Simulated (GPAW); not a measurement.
# Cs2SnBr6 (Fm-3m): dielectric function

Aim: the dielectric function of Cs2SnBr6 (Fm-3m), with and without local fields.

Method: LDA and many-body steps on it, plane waves, in GPAW 26.7.0.

**1. Set-up**

It takes space group Fm-3m (No. 225, cubic). The conventional cell has a = 10.986 Å, b = 10.986 Å, c = 10.986 Å, α = 90.00°, β = 90.00°, γ = 90.00°. Nearest to Cs lie 12 Br at 3.89 Å. Nearest to Sn lie 6 Br at 2.63 Å. Nearest to Br lie 1 Sn at 2.63 Å and 4 Cs at 3.89 Å. Farther neighbours and most contacts between anions are not listed.

Structure file:

```xyz
9
Lattice="0.0000 5.4931 5.4931 5.4931 0.0000 5.4931 5.4931 5.4931 0.0000" Properties=species:S:1:pos:R:3 pbc="T T T"
Cs    8.2397    8.2397    8.2397
Cs    2.7466    2.7466    2.7466
Sn    0.0000    0.0000    0.0000
Br    5.4931    5.4931    2.6296
Br    5.4931    5.4931    8.3567
Br    2.6296    5.4931    5.4931
Br    5.4931    2.6296    5.4931
Br    8.3567    5.4931    5.4931
Br    5.4931    8.3567    5.4931
```

The cell and positions are those that the Materials Project relaxed with its own functionals (PBE, PBE+U or r2SCAN), kept fixed. Spin-orbit coupling is left out unless a step names it.

**2. Empty states on the mesh, 4×4×4 mesh, 440 bands**

This step: GPAW 26.7.0; DFT, LDA, plane waves, PAW.

The sums over transitions need many empty states on a uniform mesh; this step solves for them.

run.py reads:

```python
import json
import numpy as np
from gpaw.mpi import world
from gpaw import GPAW

calc = GPAW('gs.gpw').fixed_density(kpts={'size': (4, 4, 4), 'gamma': True},
    nbands=513,
    convergence={'bands': 440},
    txt='nscf.txt')
calc.write('full.gpw', mode='all')
res = {}
kpts = calc.get_ibz_k_points()
res['kpts'] = kpts
res['eigenvalues'] = [calc.get_eigenvalues(kpt=k) for k in range(len(kpts))]
res['n_electrons'] = calc.get_number_of_electrons()

if world.rank == 0:
    with open('result.json', 'w') as f:
        json.dump(res, f, default=lambda x: x.tolist())
```

On the command line:

```console
$ mpirun -n 4 gpaw python run.py
```

Numbers of over 12 decimals in the logs are rounded to 6 here.

The program printed:

```text
Diagonalizing LCAO Hamiltonian
Converting LCAO to pw mode
convergence criteria:
- Maximum integral of absolute [eigenst]ate change: 4e-08 eV^2 / valence electron
maximum number of iterations: 100

SCF iterations
|iter     |     time |      energy | eigst |  dens |
|iter:   1|  |             | +4.22 |       |
|iter:   2|  |             | +3.06 |       |
|iter:   3|  |             | +1.95 |       |
[...]
|iter:  17|  |             | -7.02 |       |
|iter:  18|  |             | -7.38 |       |
|iter:  19|  |             | -7.42c|       |
SCF steps: 19
  __  _  _
 | _ |_)|_||  |
 |__||  | ||/\| - 26.7.0

Input parameters:
  mode=PW(ecut=450.000000),
  convergence={'bands': 440},
  gpts=array([40, 40, 40]),
  kpts=MonkhorstPack(size=(4, 4, 4), gamma=True),
  maxiter=100,
  nbands=513,
  occupations=Occupations(name='fermi-dirac', width=0.001, fixmagmom=False),
  parallel={},
  xc=XC(name='LDA')
# Writing to full.gpw (mode='all')
  [... matrices ...]

timing:  # [seconds]
  Total: 0.140  # ━━━━━━━━━━━━━━━━━━━━━━━━━━━━━━━━━━━━━━━━━━━━━━━━━━━━━━━━━━━
```

Run time: 2.9 min. Hardware: 4 MPI ranks of AMD EPYC 9R45, shared host; peak memory 2.3 GiB; 12 min of CPU time.

This step gave:

```
gap                                                           : 1.235 eV
k of the valence top                                          : 0, 0, 0
k of the conduction bottom                                    : 0, 0, 0
least direct gap                                              : 1.235 eV
k points computed                                             : 8
lowest point of the top converged band, above the valence top : 62.2305 eV
```

On this mesh the gap is 1.235 eV.

**3. RPA response**

The response function is computed on a frequency grid, with local fields up to the given cutoff.

This step: linear response, RPA, on LDA, plane waves, PAW.

run.py reads:

```python
import json
import numpy as np
from gpaw.mpi import world
from gpaw.response.df import DielectricFunction

df = DielectricFunction('full.gpw',
    ecut=50,
    nbands=440,
    eta=0.2,
    frequencies={'type': 'nonlinear', 'domega0': 0.05, 'omega2': 10.0},
    intraband=False,
    txt='df.txt')
res = {'optical': {}, 'eels': []}
for d in 'x':
    y0, y = df.get_dielectric_function(direction=d, xc='RPA', filename=None)
    res['optical'][d] = [y0.real, y0.imag, y.real, y.imag]
res['w'] = df.get_frequencies()
for q_c in [[0.25, 0, 0], [0.5, 0, 0], [0.75, 0, 0], [1.25, 0, 0]]:
    res['eels'].append(df.get_eels_spectrum(q_c=q_c, xc='RPA', filename=None))

if world.rank == 0:
    with open('result.json', 'w') as f:
        json.dump(res, f, default=lambda x: x.tolist())
```

On the command line:

```console
$ mpirun -n 4 gpaw python run.py
```

The program printed:

```text
Using integrator: PointIntegrator
NonLinearFrequencyDescriptor(from 0.000 to 84.961 eV, 377 points)
Nonperiodic BCs:  [False False False]
Using integrator: PointIntegrator
NonLinearFrequencyDescriptor(from 0.000 to 84.961 eV, 377 points)
Nonperiodic BCs:  [False False False]

Calculating chi0 body with:
    Ground state adapter containing:
    Number of spins: 1
    Number of kpoints: 64
    Number of irreducible kpoints: 8
    Number of completely occupied states: 37
    Number of partially occupied states: 37
    Occupied states memory: 36.1328125 M / cpu

    Linear response parametrization:
    q_c: [0.0, 0.0, 0.0]
    Number of frequency points: 377
    Planewave cutoff: 50.0
    Number of bands: 440
    Number of planewaves: 283
    Broadening (eta): 0.2
    comm.size: 4
    kncomm.size: 4
    blockcomm.size: 1

    Memory estimate of potentially large arrays:
        chi0_wGG: 460.717056 M / cpu
Integrating chi0 body.

Symmetries of q_c:
    Direct symmetries (Uq -> q): 48
    Indirect symmetries (TUq -> q): 0
In total 48 allowed symmetries.

  [... matrices ...]
8 groups of equivalent kpoints. 87.5% reduction.

Integral kind: spectral function

Calculating chi0 optical extensions with:
    Ground state adapter containing:
    Number of spins: 1
    Number of kpoints: 64
    Number of irreducible kpoints: 8
    Number of completely occupied states: 37
    Number of partially occupied states: 37
    Occupied states memory: 36.1328125 M / cpu

    Linear response parametrization:
    Number of frequency points: 377
    Planewave cutoff: 50.0
    Number of bands: 440
    Number of planewaves: 283
    Broadening (eta): 0.2
Integrating chi0 head and wings.

Symmetries of q_c:
    Direct symmetries (Uq -> q): 48
    Indirect symmetries (TUq -> q): 0
In total 48 allowed symmetries.

  [... matrices ...]
8 groups of equivalent kpoints. 87.5% reduction.

Integral kind: spectral function wings

Calculating chi0 body with:
    Ground state adapter containing:
    Number of spins: 1
    Number of kpoints: 64
    Number of irreducible kpoints: 8
    Number of completely occupied states: 37
    Number of partially occupied states: 37
    Occupied states memory: 36.1328125 M / cpu

    Linear response parametrization:
    q_c: [0.25, 0.0, 0.0]
    Number of frequency points: 377
    Planewave cutoff: 50.0
    Number of bands: 440
    Number of planewaves: 274
    Broadening (eta): 0.2
    comm.size: 4
    kncomm.size: 4
    blockcomm.size: 1

    Memory estimate of potentially large arrays:
        chi0_wGG: 431.879456 M / cpu
Integrating chi0 body.

Symmetries of q_c:
    Direct symmetries (Uq -> q): 6
    Indirect symmetries (TUq -> q): 0
In total 6 allowed symmetries.

  [... matrices ...]
20 groups of equivalent kpoints. 68.75% reduction.

Integral kind: spectral function

[... 3 further calls ...]
```

Run time: 2.2 min. Hardware: 4 MPI ranks; peak memory 7.1 GiB.

Numbers from this step:

- ε at zero frequency: 3.352
- the same without local fields: 4.192

The static value is 3.35.

The ε₂ has structure finer than the step of the table below, so its rows give means over 1 eV, whole bins alone (the curve runs from 0 to 39.8 eV). Peaks (eV: height): xx, no local fields 2.6: 1.01, 6.6: 5.06, 10.4: 3.27, 13.2: 2.68; xx, local fields 2.2: 0.716, 7.8: 3.82.

RPA, broadening 0.2 eV. ε₂ against photon energy; means over each step:

```tsv
photon energy (eV)	xx, no local fields	xx, local fields
1	0.113	0.0831
2	0.716	0.519
3	0.746	0.554
4	0.570	0.285
5	2.98	1.18
6	3.89	2.63
7	4.73	3.43
8	3.75	3.38
9	2.60	2.17
10	2.91	1.98
11	2.62	2.21
12	2.14	1.78
13	2.53	1.51
14	2.37	1.35
15	1.56	1.41
16	0.994	1.15
17	0.702	0.914
18	0.576	0.719
19	0.470	0.588
20	0.408	0.451
21	0.390	0.450
22	0.322	0.422
23	0.278	0.404
24	0.199	0.367
25	0.186	0.324
26	0.200	0.333
27	0.186	0.329
28	0.123	0.270
29	0.102	0.240
30	0.0824	0.223
31	0.0747	0.191
32	0.0693	0.172
33	0.0592	0.153
34	0.0543	0.144
35	0.0488	0.133
36	0.0445	0.111
37	0.0409	0.0970
38	0.0358	0.0878
39	0.0327	0.0734
```

Optical limit, local fields. The loss function, xx by energy loss; read off at these points:

```tsv
energy loss (eV)	loss function, xx
0.0	0
1.0	0.00478
2.0	0.0387
3.0	0.0627
4.0	0.0180
5.0	0.0548
6.0	0.119
7.0	0.181
8.0	0.260
9.0	0.376
10.0	0.355
11.0	0.384
12.0	0.505
13.0	0.604
14.0	0.587
15.0	0.637
16.0	0.848
17.0	1.02
18.0	1.26
18.2	1.33
19.0	1.30
19.4	1.43
20.0	1.07
21.0	0.952
22.0	0.887
23.0	0.785
23.8	0.924
24.0	0.896
25.0	0.632
26.0	0.614
27.0	0.687
28.0	0.623
29.0	0.499
30.0	0.472
31.0	0.405
32.0	0.348
33.0	0.297
34.0	0.270
35.0	0.256
36.0	0.207
37.0	0.171
38.0	0.158
39.0	0.123
```

RPA, local fields; q along the first reciprocal vector. Table of -Im 1/eps(q) by energy loss; read off at these points:

```tsv
energy loss (eV)	q = 0.248 1/A	q = 0.495 1/A	q = 0.743 1/A	q = 1.238 1/A
0.0	0	0	0	0
2.0	0.0228	0.00726	0.00373	0.00257
4.0	0.0168	0.0152	0.0143	0.00750
6.0	0.111	0.0674	0.0454	0.0228
8.0	0.270	0.264	0.209	0.0931
10.0	0.329	0.302	0.234	0.127
12.0	0.481	0.383	0.330	0.218
14.0	0.582	0.546	0.441	0.238
16.0	0.831	0.772	0.637	0.329
18.0	1.16	0.932	0.664	0.342
19.4	1.41	1.18	0.900	0.443
20.0	1.03	0.957	0.831	0.470
22.0	0.898	0.909	0.886	0.598
24.0	0.913	0.958	1.01	0.825
26.0	0.635	0.724	0.793	0.777
27.2	0.706	0.773	0.853	0.865
28.0	0.615	0.684	0.756	0.814
30.0	0.473	0.498	0.531	0.675
32.0	0.328	0.317	0.336	0.467
34.0	0.244	0.238	0.253	0.374
36.0	0.191	0.189	0.191	0.255
38.0	0.146	0.146	0.151	0.212
```

**4. ALDA response**

This step: linear response, ALDA, on LDA, plane waves, PAW.

Edit run.py of step 3 so:

```diff
@@ -14,7 +14,7 @@
 for d in 'x':
-    y0, y = df.get_dielectric_function(direction=d, xc='RPA', filename=None)
+    y0, y = df.get_dielectric_function(direction=d, xc='ALDA', filename=None)
     res['optical'][d] = [y0.real, y0.imag, y.real, y.imag]
 res['w'] = df.get_frequencies()
-for q_c in [[0.25, 0, 0], [0.5, 0, 0], [0.75, 0, 0], [1.25, 0, 0]]:
-    res['eels'].append(df.get_eels_spectrum(q_c=q_c, xc='RPA', filename=None))
+for q_c in [[0.75, 0, 0]]:
+    res['eels'].append(df.get_eels_spectrum(q_c=q_c, xc='ALDA', filename=None))
```

On the command line:

```console
$ mpirun -n 4 gpaw python run.py
```

The program printed:

```text
Using integrator: PointIntegrator
NonLinearFrequencyDescriptor(from 0.000 to 84.961 eV, 377 points)
Nonperiodic BCs:  [False False False]
Using integrator: PointIntegrator
NonLinearFrequencyDescriptor(from 0.000 to 84.961 eV, 377 points)
Nonperiodic BCs:  [False False False]

Calculating chi0 body with:
    Ground state adapter containing:
    Number of spins: 1
    Number of kpoints: 64
    Number of irreducible kpoints: 8
    Number of completely occupied states: 37
    Number of partially occupied states: 37
    Occupied states memory: 36.1328125 M / cpu

    Linear response parametrization:
    q_c: [0.0, 0.0, 0.0]
    Number of frequency points: 377
    Planewave cutoff: 50.0
    Number of bands: 440
    Number of planewaves: 283
    Broadening (eta): 0.2
    comm.size: 4
    kncomm.size: 4
    blockcomm.size: 1

    Memory estimate of potentially large arrays:
        chi0_wGG: 460.717056 M / cpu
Integrating chi0 body.

Symmetries of q_c:
    Direct symmetries (Uq -> q): 48
    Indirect symmetries (TUq -> q): 0
In total 48 allowed symmetries.

  [... matrices ...]
8 groups of equivalent kpoints. 87.5% reduction.

Integral kind: spectral function

Calculating chi0 optical extensions with:
    Ground state adapter containing:
    Number of spins: 1
    Number of kpoints: 64
    Number of irreducible kpoints: 8
    Number of completely occupied states: 37
    Number of partially occupied states: 37
    Occupied states memory: 36.1328125 M / cpu

    Linear response parametrization:
    Number of frequency points: 377
    Planewave cutoff: 50.0
    Number of bands: 440
    Number of planewaves: 283
    Broadening (eta): 0.2
Integrating chi0 head and wings.

Symmetries of q_c:
    Direct symmetries (Uq -> q): 48
    Indirect symmetries (TUq -> q): 0
[...]
RSHE of atom 1
      (l,m)   max weight  avg weight  included
[...]
In total: 1.000000 of the surface norm square is covered on average
      In total: 1.000000 of the surface norm square could be covered on average

    RSHE of atom 2
      (l,m)   max weight  avg weight  included
[...]
[... further lines of this kind ...]
      In total: 1.000000 of the surface norm square is covered on average
      In total: 1.000000 of the surface norm square could be covered on average

[...]
(4,-2)  0.00000000  0.00000000  yes
      (4,-1)  0.00000000  0.00000000  yes
[...]
[... further lines of this kind ...]
[...]
[... matrices ...]

Calculating chi0 body with:
    Ground state adapter containing:
    Number of spins: 1
    Number of kpoints: 64
    Number of irreducible kpoints: 8
    Number of completely occupied states: 37
    Number of partially occupied states: 37
    Occupied states memory: 36.1328125 M / cpu

    Linear response parametrization:
    q_c: [0.75, 0.0, 0.0]
    Number of frequency points: 377
    Planewave cutoff: 50.0
    Number of bands: 440
    Number of planewaves: 274
    Broadening (eta): 0.2
    comm.size: 4
    kncomm.size: 4
    blockcomm.size: 1

    Memory estimate of potentially large arrays:
        chi0_wGG: 431.879456 M / cpu
Integrating chi0 body.

Symmetries of q_c:
    Direct symmetries (Uq -> q): 6
    Indirect symmetries (TUq -> q): 0
In total 6 allowed symmetries.

  [... matrices ...]
20 groups of equivalent kpoints. 68.75% reduction.

Integral kind: spectral function

Calculating ALDA kernel
Calculating f(G)
    Calculating PAW corrections

[...]
RSHE of atom 7
      (l,m)   max weight  avg weight  included
      In total: 1.000000 of the surface norm square is covered on average
      In total: 1.000000 of the surface norm square could be covered on average

    RSHE of atom 8
      (l,m)   max weight  avg weight  included
      In total: 1.000000 of the surface norm square is covered on average
      In total: 1.000000 of the surface norm square could be covered on average
```

It took 73 s on 4 MPI ranks; peak memory 7.1 GiB.

This step gave:

- ε at zero frequency: 3.565
- the same without local fields: 4.192

The static value is 3.56.

The ε₂ has structure finer than the step of the table below, so its rows give means over 1 eV, whole bins alone (the curve runs from 0 to 39.8 eV). Peaks (eV: height): xx, no local fields 2.6: 1.01, 6.6: 5.06, 10.4: 3.27, 13.2: 2.68; xx, local fields 2.2: 0.815, 6.6: 4.03, 10.6: 2.51.

ALDA, broadening 0.2 eV. The ε₂ by photon energy; means over each step:

```tsv
photon energy (eV)	xx, no local fields	xx, local fields
1	0.113	0.0930
2	0.716	0.590
3	0.746	0.594
4	0.570	0.327
5	2.98	1.50
6	3.89	3.21
7	4.73	3.81
8	3.75	3.40
9	2.60	2.17
10	2.91	2.16
11	2.62	2.32
12	2.14	1.86
13	2.53	1.66
14	2.37	1.53
15	1.56	1.53
16	0.994	1.16
17	0.702	0.901
18	0.576	0.690
19	0.470	0.569
20	0.408	0.458
21	0.390	0.460
22	0.322	0.427
23	0.278	0.417
24	0.199	0.346
25	0.186	0.312
26	0.200	0.312
27	0.186	0.299
28	0.123	0.239
29	0.102	0.214
30	0.0824	0.187
31	0.0747	0.156
32	0.0693	0.144
33	0.0592	0.126
34	0.0543	0.116
35	0.0488	0.101
36	0.0445	0.0851
37	0.0409	0.0757
38	0.0358	0.0656
39	0.0327	0.0560
```

(Part 1 of 2 ends here.)

[Paths, hosts, dates, memory and timing lines, banners, echoed tables and standing remarks are left out of the program output.]

[Logs are printed without paths, hosts, clocks, repeated set-up lines and the standing remarks that a program may print on its own settings, such as how far it seeks lower states.]

[Runs of the session that timed out or met a known fault of the program may be left out.]

[Hosts, paths, dates, database ids (printed as entryN), source tags and the programs' standing remarks are cut or masked in the printed files.]
